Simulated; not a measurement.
# BiOCl (P4/nmm): the dielectric response by several routes

Aim: the electronic dielectric constant of BiOCl (P4/nmm) by perturbation theory, a sum over states and the RPA step of G0W0.

Main program and level: unnamed code; linear response on LDA, plane waves, PAW.

### Step 1. The structure

The structure is tetragonal, space group P4/nmm (No. 129). The conventional cell has a = 3.886 Å, b = 3.886 Å, c = 7.349 Å, α = 90.00°, β = 90.00°, γ = 90.00°. Bi has 4 O at 2.31 Å and 4 Cl at 3.06 Å nearest. Cl has 4 Bi at 3.06 Å nearest. Nearest to O lie 4 Bi at 2.31 Å. Farther neighbours and most contacts between anions are not listed.

The cell and positions come from the Crystallography Open Database and are kept as given unless a step says otherwise. Spin-orbit coupling is left out unless a step names it. The default PAW set here is soft_2. Its files were made with PBE.

### Step 2. Response to a homogeneous field

The response to a uniform field gives ε∞, a yardstick for the screening that GW builds on its mesh.

This step: dielectric response by perturbation theory, LDA, plane waves, PAW.

input.yaml reads:

```yaml
crystal:
  lattice:
    - [3.88551, 0.0, 0.0]
    - [0.0, 3.88551, 0.0]
    - [0.0, 0.0, 7.3489]
  atoms:
    - { symbol: Bi, position: [0.5, 0.0, 0.32904] }
    - { symbol: Bi, position: [0.0, 0.5, 0.67096] }
    - { symbol: Cl, position: [0.0, 0.5, 0.1472] }
    - { symbol: Cl, position: [0.5, 0.0, 0.8528] }
    - { symbol: O, position: [0.0, 0.0, 0.5] }
    - { symbol: O, position: [0.5, 0.5, 0.5] }
kpoints:
  mp_grid: { grid: [6, 6, 4] }
hamiltonian:
  xc: lda
scf:
  occupations: { method: fixed }
dielectric: {}
```

The run is started by

```sh
$ dft run input.yaml --threads 3 --pin off --max-ram 64512MiB --backend cuda --events-out ev --progress --plain --runs-dir out --devices 1 --max-vram 24GiB  # rebuilt from the run's record
```

Numbers of over 12 decimals in the logs are rounded to 6 here.

Log:

```text
GPUs: using 1 of 1 available (devices: 1).
Engine: dft, x86_64-unknown-linux-gnu
Pseudopotentials: kind: paw
Pseudopotential: Bi, paw, valence charge 15, recommended cutoff 420 eV (normal), Bi.paw
Pseudopotential: Cl, paw, valence charge 7, recommended cutoff 420 eV (normal), Cl.paw
Pseudopotential: O, paw, valence charge 6, recommended cutoff 420 eV (normal), O.paw
Functional definition: SPW92
  exchange = slater_x
  correlation = pw_c
device memory: the entry about to start is reckoned to put 2.5 GiB on a device that reports 67.9 GiB free (of which the cap on the GPU budget leaves the run 24.0 GiB)
GPU FFT provider: cuFFT
GPU libraries: cuBLAS 13.8.2, cuFFT 12.4.0, cuSOLVER 12.3.4
Crystal: 6 atoms, lattice volume = 110.948 Å³
Basis set: ecut = 420 eV, 2177 PW (Γ), exchange–correlation on 60×60×100 points (8 copies of the dense FFT grid, shifted against one another)
Bands: 34, of which v1, the nominal top of the filled ones, is band 28 counted from 1 (27 counted from 0)
Symmetry: 16 space group operations
k-points: 56 of 144 (irreducible under 2 space group operations, time reversal used)
Non-local potential: Bi, projectors of the file, l = 0: 2, l = 1: 2, l = 2: 2, l = 3: 2
Non-local potential: Cl, projectors of the file, l = 0: 2, l = 1: 2, l = 2: 2
Non-local potential: O, projectors of the file, l = 0: 2, l = 1: 2, l = 2: 1
PAW form: soft (Blöchl's): semilocal exchange-correlation on the pseudo side does not see the compensation charge
PAW frozen core: Bi, regenerated for the run's functional, and the local potential with it (the file was generated under x = pbe(κ = 0.804, μ = 0.219515), c = pbe(β = 0.066725))
PAW frozen core: Cl, regenerated for the run's functional, and the local potential with it (the file was generated under x = pbe(κ = 0.804, μ = 0.219515), c = pbe(β = 0.066725))
PAW frozen core: O, regenerated for the run's functional, and the local potential with it (the file was generated under x = pbe(κ = 0.804, μ = 0.219515), c = pbe(β = 0.066725))
PAW one-centre angular grid: Bi, 590 points (default); XC on 64 Gauss nodes
PAW one-centre angular grid: Cl, 110 points (default); XC on 64 Gauss nodes
PAW one-centre angular grid: O, 110 points (default); XC on 64 Gauss nodes
Initial density: superposition of atomic densities (neutral atoms: chi_scale 0, normalization atom), corrected by the library's trained network
Initial wavefunctions: pseudopotential atomic-orbital guess
GPU buffer pool allocated for 45000 grid points (all kernels)
GPU transforms: local potential and band sums: pruned to the plane-wave sphere, on 25×25×50
Functional: x = slater, c = lda
SCF iter   1: F=—  HF=-27373.210805 eV  |F-HF|=—  |Δ(HF+E_count)|=         —  Δρ=1.25e-2  dr2=1.73e-1  ethr=1.77e-3  ⟨swp⟩=5.0  Hψ=6624  notcnv=0  defer=208
preconditioner: auto → Resta (q_TF=auto, 2.434 Å⁻¹)  ε∞=3.6  [insulator: Δε(μ)=2.407 eV  Ē_g=16.506 eV  n_scr=28 (ndim 8)  ℏωp=26.4 eV  f_vac=0.007  ε∞_Penn≈3.6]
SCF iter   2: F=—  HF=-27373.173929 eV  |F-HF|=—  |Δ(HF+E_count)|=   3.69e-2  Δρ=5.66e-3  dr2=3.61e-2  ethr=3.09e-4  ⟨swp⟩=2.4  Hψ=3433  notcnv=0  defer=222
SCF iter   3: F=—  HF=-27373.167518 eV  |F-HF|=—  |Δ(HF+E_count)|=   6.41e-3  Δρ=2.40e-3  dr2=5.24e-3  ethr=6.44e-5  ⟨swp⟩=2.0  Hψ=2665  notcnv=0  defer=224
SCF iter   4: F=—  HF=-27373.166402 eV  |F-HF|=—  |Δ(HF+E_count)|=   1.12e-3  Δρ=1.01e-3  dr2=1.04e-3  ethr=9.36e-6  ⟨swp⟩=2.0  Hψ=2045  notcnv=0  defer=224
SCF iter   5: F=—  HF=-27373.166130 eV  |F-HF|=—  |Δ(HF+E_count)|=   2.72e-4  Δρ=1.94e-4  dr2=4.04e-5  ethr=1.86e-6  ⟨swp⟩=2.6  Hψ=2490  notcnv=0  defer=174
SCF iter   6: F=—  HF=-27373.166172 eV  |F-HF|=—  |Δ(HF+E_count)|=   4.22e-5  Δρ=2.90e-5  dr2=8.91e-7  ethr=7.22e-8  ⟨swp⟩=2.6  Hψ=2862  notcnv=0  defer=112
SCF iter   7: F=—  HF=-27373.166117 eV  |F-HF|=—  |Δ(HF+E_count)|=   5.52e-5  Δρ=4.06e-6  dr2=2.60e-8  ethr=1.59e-9  ⟨swp⟩=2.1  Hψ=3302  notcnv=0  defer=112
SCF iter   8: F=—  HF=-27373.166117 eV  |F-HF|=—  |Δ(HF+E_count)|=   5.11e-9  Δρ=1.16e-6  dr2=1.67e-9  ethr=4.65e-11  ⟨swp⟩=2.8  Hψ=3368  notcnv=0  defer=112
SCF iter   9: F=-27373.166117 eV  HF=-27373.166117 eV  |F-HF|=1.82e-11  |Δ(HF+E_count)|=   1.55e-9  Δρ=2.42e-7  dr2=5.91e-11  ethr=1.00e-12  ⟨swp⟩=7.2  Hψ=8743  notcnv=0
SCF 1 converged in 9 iterations: F = -27373.166117 eV  dr2 = 5.91e-11
  greatest PAW one-centre occupation: 0.991 electrons in one spin orbital (limit 2), on the Bi atom at site 0 (counted from 0), in its partial waves of l = 2
the response reads at least the filled bands of the reference SCF and the lowest empty band at each k-point, and that SCF's band table does not vouch for those bands. The notice of the band table in this run's record says why
device memory: the entry about to start is reckoned to put 0.1 GiB (of the 0.2 GiB reckoned in all, the device holds 0.1 GiB already) on a device that reports 67.8 GiB free (of which the cap on the GPU budget leaves the run 23.9 GiB)
device memory: the entry about to start is reckoned to put 1.7 GiB (of the 1.8 GiB reckoned in all, the device holds 0.1 GiB already) on a device that reports 67.8 GiB free (of which the cap on the GPU budget leaves the run 23.9 GiB)
DFPT response loops at Γ: preconditioner auto → Resta (q_TF=auto, 2.434 Å⁻¹)  ε∞=4.9 (no band partly filled); β = 1.00, the filter's whole step (`scf.mixing.beta` (0.50) is not read by the response loops at its default; to damp them type it under 1.00, their step now; it binds the ground state too); Broyden in place of MSR1
── the response to a field inside a basis, on 6×6×4 k-points: an SCF that follows is theirs, and a resumed run solves both again ──
device memory: the entry about to start is reckoned to put 0.2 GiB on a device that reports 72.3 GiB free (of which the cap on the GPU budget leaves the run 23.9 GiB)
GPU FFT provider: cuFFT
GPU libraries: cuBLAS 13.8.2, cuFFT 12.4.0, cuSOLVER 12.3.4
Bands: 29, of which v1, the nominal top of the filled ones, is band 28 counted from 1 (27 counted from 0)
k-points: 12 of 144
Initial density: handed on by an earlier stage of this run
Initial wavefunctions: pseudopotential atomic-orbital guess (no wavefunctions were taken with the density)
GPU buffer pool allocated for 45000 grid points (all kernels)
GPU transforms: band sums: pruned to the plane-wave sphere, on 25×25×50
Eigensolver: Dense (12 Hₖ)
SCF iter   1: F=—  HF=-27373.123813 eV  |F-HF|=—  |Δ(HF+E_count)|=         —  Δρ=4.07e-4  dr2=4.32e-5  ethr=1.00e-1
preconditioner: auto → Resta (q_TF=auto, 2.434 Å⁻¹)  ε∞=4.0  [insulator: Δε(μ)=3.089 eV  Ē_g=15.267 eV  n_scr=28 (ndim 8)  ℏωp=26.4 eV  f_vac=0.006  ε∞_Penn≈4.0]
SCF iter   2: F=—  HF=-27373.123806 eV  |F-HF|=—  |Δ(HF+E_count)|=   7.32e-6  Δρ=1.82e-4  dr2=2.02e-5  ethr=7.71e-8
SCF iter   3: F=—  HF=-27373.123804 eV  |F-HF|=—  |Δ(HF+E_count)|=   1.83e-6  Δρ=1.03e-4  dr2=3.34e-6  ethr=3.61e-8
SCF iter   4: F=-27373.123804 eV  HF=-27373.123804 eV  |F-HF|=7.07e-9  |Δ(HF+E_count)|=   3.58e-7  Δρ=9.23e-6  dr2=5.28e-8  ethr=5.96e-9
SCF 1 converged in 4 iterations: F = -27373.123804 eV  dr2 = 5.28e-8
device memory: the entry about to start is reckoned to put 0.1 GiB on a device that reports 72.2 GiB free (of which the cap on the GPU budget leaves the run 23.9 GiB)
device memory: the entry about to start is reckoned to put 1.5 GiB on a device that reports 72.1 GiB free (of which the cap on the GPU budget leaves the run 23.8 GiB)
DFPT response loops at Γ: preconditioner auto → Resta (q_TF=auto, 2.434 Å⁻¹)  ε∞=4.4 (no band partly filled); β = 1.00, the filter's whole step (`scf.mixing.beta` (0.50) is not read by the response loops at its default; to damp them type it under 1.00, their step now; it binds the ground state too); Broyden in place of MSR1
SCF converged after 9 iterations
Free energy (F): -27373.166117 eV
Harris-Foulkes:  -27373.166117 eV  (|F-HF|=1.82e-11)
Internal energy: -27373.166117 eV  (E = F + TS)
E sigma→0 (E₀):  -27373.166117 eV
Fermi energy:    7.541527 eV
--- Per-component energies (eV) ---
  E_band       = -210.419525
  E_kinetic    = 1273.310954
  E_local      = -4735.463589  (includes V_loc(G=0)·N_el)
  E_nonlocal   = 1296.605300
  E_hartree    = 1662.558677
  E_xc         = -660.009038
  E_vxc        = -721.136612  (∫ρ·V_xc dr)
  E_paw        = -22249.844424  (= ΣΔE_a)
  E_vpaw       = -648.857051  (= ΣTr[D̂ρ^β])
  E_aug_tail   = 0.004216  (compensation charges beyond the density's cutoff)
  E_ewald      = -3960.893269
  E_core_change = 0.565057  (= ΣΔE_core)
  E_smearing   = -0.000000  (= −TS)
  E_closure    = 0.000000  (closes the sum)
  Σ components = -27373.166117   (vs F -27373.166117, Δ=0.00e0)
--- Band table (eV; the first three rows and the last of 56) ---
  k-point 0: bands = [... 24 lower, 6.5527, 6.5527, 6.6128, 6.8030, 10.5923, 11.2713, 12.8212, 12.8212, ... 2 higher]
  k-point 1: bands = [... 24 lower, 6.7097, 6.7097, 6.8604, 7.0544, 10.3286, 10.8718, 12.8260, 12.8260, ... 2 higher]
  k-point 2: bands = [... 24 lower, 6.8404, 6.8404, 7.1940, 7.2385, 10.0911, 10.4316, 12.8318, 12.8318, ... 2 higher]
  k-point 55: bands = [... 24 lower, 6.2063, 6.2063, 6.9250, 6.9250, 12.0288, 12.0288, 13.5504, 13.5504, ... 2 higher]
--- Dielectric response (ions clamped): 3 representative field directions + reference, inside a basis on a mesh of 144 k-points (Σ response iterations 12) ---
  ε∞ (high-frequency dielectric tensor):
        6.776593     0.000000     0.000000
        0.000000     6.776593     0.000000
        0.000000     0.000000     5.346130
  Born effective charges Z* (e; rows j = field, columns β = displacement):
    site 0:
         5.39115   -0.00000    0.00000
         0.00000    5.39115   -0.00000
         0.00000   -0.00000    3.58862
    site 1:
         5.39115   -0.00000   -0.00000
         0.00000    5.39115    0.00000
        -0.00000   -0.00000    3.58862
    site 2:
        -2.08689    0.00000   -0.00000
        -0.00000   -2.08689   -0.00000
        -0.00000    0.00000   -1.45134
    site 3:
        -2.08689    0.00000    0.00000
        -0.00000   -2.08689    0.00000
         0.00000    0.00000   -1.45134
    site 4:
        -3.30426   -0.00000    0.00000
        -0.00000   -3.30426   -0.00000
        -0.00000    0.00000   -2.13728
    site 5:
        -3.30426   -0.00000   -0.00000
        -0.00000   -3.30426    0.00000
         0.00000    0.00000   -2.13728
  Z* charge neutrality: 7.409e-3 e pre-enforcement
  solved inside a basis spanned on kpoints, on 6×6×4 k-points, its susceptibility summed on 10×10×6: ε∞ is read to err by 2.1e-2, Z* by 2.6e-2 e (field_mesh: kpoints solves on kpoints); Z* is corrected for what the basis lacks
```

Elapsed: 15 s, on 1 × NVIDIA H100 80GB HBM3 (shared by 3 runs) with 3 threads of AMD EPYC 7R13 (Zen 3), shared host; peak memory 1.8 GiB.

The column dr2 measures how far the density is from self-consistency, as an energy; F and HF (Harris–Foulkes) agree once it is small.

This step gave:

```
stated error of ε∞ : 0.021
```

One over ε∞ averages 0.16, under the quarter of exact exchange in PBE0, which by this rule of thumb may open the gap too far.

High-frequency dielectric tensor:

```
6.78 0.00 0.00
0.00 6.78 0.00
0.00 0.00 5.35
```

Born effective charge (e), principal values of the symmetric part by kind of site:

| atom | atoms with these values | low | middle | high | mean |
| --- | --- | --- | --- | --- | --- |
| Bi1 | 2 | 3.59 | 5.39 | 5.39 | 4.79 |
| Cl3 | 2 | -2.09 | -2.09 | -1.45 | -1.88 |
| O5 | 2 | -3.30 | -3.30 | -2.14 | -2.92 |

In full for Cl3:

```
-2.09  0.00  0.00
 0.00 -2.09  0.00
 0.00  0.00 -1.45
```

### Step 3. Independent-particle spectrum

The independent-particle spectrum shows where the oscillator strength lies, before excitons and local fields.

This step: independent-particle optics on LDA, plane waves, PAW.

Edit input.yaml of step 2 so:

```diff
@@ -18,2 +18,4 @@
   occupations: { method: fixed }
-dielectric: {}
+  n_extra_bands: 76
+output:
+  optics: { e_range: [0, 25], de: 0.1, sigma: 0.2 }
```

Log:

```text
[...]
GPUs: using 1 of 1 available (devices: 1).
[...]
GPU FFT provider: cuFFT
GPU libraries: cuBLAS 13.8.2, cuFFT 12.4.0, cuSOLVER 12.3.4
Crystal: 6 atoms, lattice volume = 110.948 Å³
Basis set: ecut = 420 eV, 2177 PW (Γ)
Bands: 104, of which v1, the nominal top of the filled ones, is band 28 counted from 1 (27 counted from 0)
Symmetry: 16 space group operations
[...]
k-points: 30 of 144
[...]
GPU buffer pool allocated for 36450 grid points (all kernels)
[...]
SCF iter   1: F=—  HF=-27373.213580 eV  |F-HF|=—  |Δ(HF+E_count)|=         —  Δρ=1.24e-2  dr2=1.71e-1  ethr=1.77e-3  ⟨swp⟩=4.1  Hψ=10828  notcnv=0  defer=2114
[...]
SCF iter  10: F=-27373.166113 eV  HF=-27373.166113 eV  |F-HF|=0.00e0  |Δ(HF+E_count)|=  1.09e-11  Δρ=5.98e-8  dr2=4.05e-12  ethr=1.00e-12  ⟨swp⟩=16.2  Hψ=29135  notcnv=0
SCF 1 converged in 10 iterations: F = -27373.166113 eV  dr2 = 4.05e-12
[...]
Optics k sum: 0 of 30 k-points
Optics k sum: 2 of 30 k-points
[...]
Optics k sum: 30 of 30 k-points
[...]
SCF converged after 10 iterations
Free energy (F): -27373.166113 eV
[...]
Internal energy: -27373.166113 eV  (E = F + TS)
E sigma→0 (E₀):  -27373.166113 eV
Fermi energy:    7.541528 eV
[...]
--- Band table (eV; the first three rows and the last of 30) ---
  k-point 0: bands = [... 24 lower, 6.5527, 6.5527, 6.6128, 6.8030, 10.5923, 11.2713, 12.8212, 12.8212, ... 72 higher]
  k-point 1: bands = [... 24 lower, 6.7097, 6.7097, 6.8604, 7.0544, 10.3286, 10.8718, 12.8260, 12.8260, ... 72 higher]
  k-point 2: bands = [... 24 lower, 6.8404, 6.8404, 7.1940, 7.2385, 10.0911, 10.4316, 12.8318, 12.8318, ... 72 higher]
  k-point 29: bands = [... 24 lower, 6.2063, 6.2063, 6.9250, 6.9250, 12.0288, 12.0288, 13.5504, 13.5504, ... 72 higher]
```

The job ended after 23 s (1 × NVIDIA H100 80GB HBM3 (shared by 3 runs) with 3 threads; peak memory 1.8 GiB).

This step gave:

```yaml
eps_infinity_without_local_fields_xx_yy_zz: 7.286, 7.286, 6.235
electrons_in_the_f_sum_xx_yy_zz: 50.92, 50.92, 51.01
bands_in_the_explicit_sum_the_static_value_is_completed_to_all_bands: 104
```

The sum gives ε∞ = 7.29 and 6.23 without local fields.

The ε₂ has structure finer than the step of the table below, so its rows give means over 0.5 eV, whole bins alone (the curve runs from 0 to 25 eV). Peaks (eV: height): xx=yy 5.30: 16.3; zz 5.00: 11.1, 6.20: 9.10, 10.70: 7.03.

Independent particles, no local fields, Gaussian width 0.2 eV. The ε₂ by photon energy; means over each step:

| photon energy (eV) | xx=yy | zz |
| --- | --- | --- |
| 2.0 | 0 | 0 |
| 2.5 | 4.0e-4 | 0.0130 |
| 3.0 | 0.0256 | 0.489 |
| 3.5 | 1.07 | 1.58 |
| 4.0 | 6.93 | 3.82 |
| 4.5 | 13.7 | 8.12 |
| 5.0 | 14.5 | 10.5 |
| 5.5 | 13.9 | 8.14 |
| 6.0 | 11.1 | 8.35 |
| 6.5 | 9.44 | 7.78 |
| 7.0 | 5.43 | 5.61 |
| 7.5 | 4.19 | 4.61 |
| 8.0 | 2.89 | 3.58 |
| 8.5 | 2.26 | 2.48 |
| 9.0 | 1.68 | 1.80 |
| 9.5 | 2.00 | 1.88 |
| 10.0 | 2.30 | 2.71 |
| 10.5 | 2.91 | 5.93 |
| 11.0 | 2.88 | 6.00 |
| 11.5 | 2.70 | 4.47 |
| 12.0 | 2.39 | 3.17 |
| 12.5 | 2.30 | 2.98 |
| 13.0 | 2.17 | 3.07 |
| 13.5 | 2.27 | 2.43 |
| 14.0 | 2.59 | 1.92 |
| 14.5 | 2.30 | 1.59 |
| 15.0 | 2.20 | 1.42 |
| 15.5 | 1.85 | 1.24 |
| 16.0 | 1.38 | 0.956 |
| 16.5 | 1.22 | 0.932 |
| 17.0 | 1.19 | 0.897 |
| 17.5 | 0.842 | 0.929 |
| 18.0 | 0.731 | 0.763 |
| 18.5 | 0.714 | 0.557 |
| 19.0 | 0.680 | 0.454 |
| 19.5 | 0.585 | 0.514 |
| 20.0 | 0.512 | 0.593 |
| 20.5 | 0.467 | 0.519 |
| 21.0 | 0.401 | 0.387 |
| 21.5 | 0.320 | 0.335 |
| 22.0 | 0.298 | 0.343 |
| 22.5 | 0.291 | 0.338 |
| 23.0 | 0.259 | 0.338 |
| 23.5 | 0.214 | 0.291 |
| 24.0 | 0.207 | 0.309 |
| 24.5 | 0.226 | 0.385 |

The loss function has structure finer than the step of the table below, so its rows give means over 1 eV, whole bins alone (the curve runs from 0 to 25 eV). Peaks (eV: height): xx=yy 9.0: 0.613, 21.4: 2.47; zz 8.8: 0.508, 18.9: 2.26, 20.8: 2.03.

Independent particles, no local fields, Gaussian width 0.2 eV. Loss function against photon energy; means over each step:

```csv
photon energy (eV),xx=yy,zz
2,0,0
3,5.6e-4,0.00661
4,0.0213,0.0272
5,0.0558,0.0738
6,0.0874,0.110
7,0.133,0.176
8,0.246,0.286
9,0.502,0.393
10,0.380,0.149
11,0.342,0.162
12,0.410,0.284
13,0.448,0.308
14,0.401,0.404
15,0.439,0.558
16,0.584,0.816
17,0.735,1.04
18,1.19,1.23
19,1.45,1.97
20,1.94,1.54
21,2.32,1.84
22,1.81,1.16
23,1.18,0.844
24,0.597,0.518
```

(Continued in part 2 of 2.)

[Paths, hosts, dates, memory and timing lines, banners, echoed tables and standing remarks are left out of the program output.]

[Logs are printed without paths, hosts, clocks, repeated set-up lines and the standing remarks that a program may print on its own settings, such as how far it seeks lower states.]

[Runs of the session that timed out or met a known fault of the program may be left out.]

[Cells called generated may have been cut or substituted from an entry of the Crystallography Open Database or the Materials Project.]

[Hosts, paths, dates, database ids (printed as entryN), source tags and the programs' standing remarks are cut or masked in the printed files.]
